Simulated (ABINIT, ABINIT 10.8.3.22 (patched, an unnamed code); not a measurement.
# A GW run on K2LiAlH6 (Fm-3m) in ABINIT, with inputs changed

Aim: change inputs of a GW run on K2LiAlH6 (Fm-3m) and see what moves.

Main program and level: ABINIT 10.8.3.22 (patched build); LDA and many-body steps on it, plane waves.

Report form: the programs' logs are mostly left out.

**1. The structure**

It takes space group Fm-3m (No. 225, cubic). The conventional cell has a = 7.761 Å, b = 7.761 Å, c = 7.761 Å, α = 90.00°, β = 90.00°, γ = 90.00°. K has 12 H at 2.75 Å nearest. Nearest to Li lie 6 H at 2.11 Å. Nearest to Al lie 6 H at 1.77 Å. H has 1 Al at 1.77 Å and 1 Li at 2.11 Å and 4 H at 2.50 Å and 4 K at 2.75 Å nearest. Farther neighbours are not listed.

As a file:

```cif
data_structure
_symmetry_space_group_name_H-M 'Fm-3m'
_symmetry_Int_Tables_number 225
_cell_length_a 7.7607
_cell_length_b 7.7607
_cell_length_c 7.7607
_cell_angle_alpha 90.000
_cell_angle_beta 90.000
_cell_angle_gamma 90.000
_cell_volume 467.41
loop_
_atom_site_label
_atom_site_type_symbol
_atom_site_symmetry_multiplicity
_atom_site_Wyckoff_symbol
_atom_site_fract_x
_atom_site_fract_y
_atom_site_fract_z
_atom_site_occupancy
K1 K 8 c 0.25000 0.25000 0.75000 1
Li1 Li 4 b 0.50000 0.00000 0.00000 1
Al1 Al 4 a 0.00000 0.00000 0.00000 1
H1 H 24 e 0.22789 0.00000 0.00000 1
```

The cell and positions are those that the Materials Project relaxed with its own functionals (PBE, PBE+U or r2SCAN), kept fixed.

**2. Screening, 2×2×2 mesh, 92 bands, screening to 114.3 eV**

This step: ABINIT 10.8.3.22 (patched build); RPA screening on LDA, plane waves, norm-conserving pseudopotentials.

The RPA dielectric matrix is built and inverted for each q.

The input, run.abi:

```
acell 3*1.0 Angstrom
rprim 
  -0.000000000000 3.880349530400 3.880349530400
  3.880349530400 0.000000000000 3.880349530400
  3.880349530400 3.880349530400 0.000000000000
ntypat 4
znucl 19 3 13 1
natom 10
typat 1 1 2 3 4 4 4 4 4 4
xred 
  0.750000000000 0.750000000000 0.750000000000
  0.250000000000 0.250000000000 0.250000000000
  0.500000000000 0.500000000000 0.500000000000
  0.000000000000 -0.000000000000 -0.000000000000
  0.772107360000 0.227892640000 0.227892640000
  0.772107360000 0.227892640000 0.772107360000
  0.227892640000 0.772107360000 0.772107360000
  0.227892640000 0.772107360000 0.227892640000
  0.227892640000 0.227892640000 0.772107360000
  0.772107360000 0.772107360000 0.227892640000
pp_dirpath "pseudos"
pseudos "K.upf, Li.upf, Al.upf, H.upf"
ecut 33
ngkpt 2 2 2
nshiftk 1
shiftk 0 0 0
kptopt 1
chksymbreak 0
istwfk *1
occopt 1
irdwfk 1
optdriver 3
nband 92
ecuteps 4.2
inclvkb 2
awtr 1
symchi 1
indata_prefix "in"
outdata_prefix "out"
tmpdata_prefix "tmp"
```

Started as:

```console
$ abinit run.abi > log
```

The job ended after 29 s (1 MPI rank of Arm Neoverse V2, shared host; peak memory 0.46 GiB).

This step gave:

```
ε∞ with local fields, on this mesh, along the program's q direction : 4.233
the same without local fields                                       : 4.824
plasma frequency                                                    : 18.81 eV
plane waves in the screening matrix                                 : 331
```

Local fields lower ε∞ by 12 %. On a Γ-centred mesh this coarse the value itself is usually too large, while a short band sum pulls it down.

**3. Base**

The self-energy is evaluated for the states that the input lists, and the levels follow from it, in one-shot runs by the linearised quasiparticle equation.

This step: G0W0 on LDA, plane waves, norm-conserving pseudopotentials.

run.abi: that of step 2 with these lines changed.

```diff
@@ -31,8 +31,17 @@
 irdwfk 1
-optdriver 3
+optdriver 4
 nband 92
+gwcalctyp 0
+ecutsigx 33
+symsigma 1
+nkptgw 2
+kptgw 
+  0.5000000000 0.5000000000 0.0000000000
+  0.0000000000 0.0000000000 0.0000000000
+bdgw 
+  14 18
+  14 19
 ecuteps 4.2
-inclvkb 2
-awtr 1
-symchi 1
+irdscr 1
+ppmodel 1
 indata_prefix "in"
```

Started as:

```console
$ abinit run.abi > log
```

Elapsed: 20 s, on 1 MPI rank; peak memory 0.44 GiB.

Numbers from this step:

| Property | Result |
| --- | --- |
| G0W0 gap on the points computed | 4.102 eV |
| starting gap on the mesh | 2.154 eV |
| k of the valence top | 0.5, 0.5, 0 |
| k of the conduction bottom | 0, 0, 0 |
| Z at the valence top | 0.8 |
| Z at the conduction bottom | 0.826 |
| least direct G0W0 gap on the computed points | 4.628 eV |

The gap on the mesh goes from 2.15 eV to 4.10 eV, a correction of +1.95 eV.

**4. Broadening of the poles**

run.abi: that of step 3 with these lines changed.

```diff
@@ -46,2 +46,3 @@
 ppmodel 1
+zcut 0.01 eV
 indata_prefix "in"
```

Started as:

```console
$ abinit run.abi > log
```

Wall time 20 s (1 MPI rank); peak memory 0.44 GiB.

This step gave:

```
G0W0 gap on the points computed              : 4.102 eV
starting gap on the mesh                     : 2.154 eV
k of the valence top                         : 0.5, 0.5, 0
k of the conduction bottom                   : 0, 0, 0
Z at the valence top                         : 0.8
Z at the conduction bottom                   : 0.826
least direct G0W0 gap on the computed points : 4.628 eV
```

Against G0W0 in ABINIT (2×2×2 mesh, 92 bands, screening to 114.3 eV, Godby-Needs plasmon pole), the gap moves by +0.000 eV.

**5. Contour deformation on a plasmon-pole file**

run.abi: that of step 4 with these lines changed.

```diff
@@ -33,3 +33,3 @@
 nband 92
-gwcalctyp 0
+gwcalctyp 2
 ecutsigx 33
@@ -45,4 +45,2 @@
 irdscr 1
-ppmodel 1
-zcut 0.01 eV
 indata_prefix "in"
```

Started as:

```console
$ abinit run.abi > log
```

Run time: 4 s. Hardware: 1 MPI rank; peak memory 0.31 GiB.

The run stopped with an error after 4 s.

The fault put into this input: contour deformation on a plasmon-pole file.

**6. The runs together**

Times are wall times on 1 MPI rank of Arm Neoverse V2, shared host, good to a factor of about two. A run's time includes the screening step that it read.

```
                    run   mesh  bands  screening cutoff (eV)  DFT gap (eV)  gap on the mesh (eV)  direct (eV)  ε∞ used  time
                   base  2×2×2     92                  114.3         2.154                 4.102        4.628     4.23  49 s
broadening of the poles  2×2×2     92                  114.3         2.154                 4.102        4.628     4.23  49 s
```

**7. What came out**

| Property | Result |
| --- | --- |
| base | 4.102 eV |
| broadening of the poles | 4.102 eV |
| known limits | not at the basis limit; coarse k mesh |

What this shows: Broadening of the poles: no change against base (keys changed: zcut). Bands and cutoff are finite, so the gap is not at the basis limit. The miss can reach some tenths of an eV and take either sign; the mesh is an error of its own. In the G0W0 runs levels were corrected at 2 k points alone, so a gap called «on the mesh» is the least over those, and an edge elsewhere would be missed. The 2×2×2 mesh is coarse for this cell, which bears on the long-range parts of exchange and screening.

[Paths, hosts, dates, memory and timing lines, banners, echoed tables and standing remarks are left out of the program output.]

[Logs are printed without paths, hosts, clocks, repeated set-up lines and the standing remarks that a program may print on its own settings, such as how far it seeks lower states.]

[Runs of the session that timed out or met a known fault of the program may be left out.]

[Hosts, paths, dates, database ids (printed as entryN), source tags and the programs' standing remarks are cut or masked in the printed files.]

[G0W0 gaps are taken among the corrected bands and points alone; a level outside them can change the order at an edge.]

[Where the unnamed code stands beside ABINIT at settings called matched, ABINIT's density can come from a denser mesh and the files from another edition; pairs whose starting gaps differed by over 0.03 eV were left out, so agreement reads better than it is.]
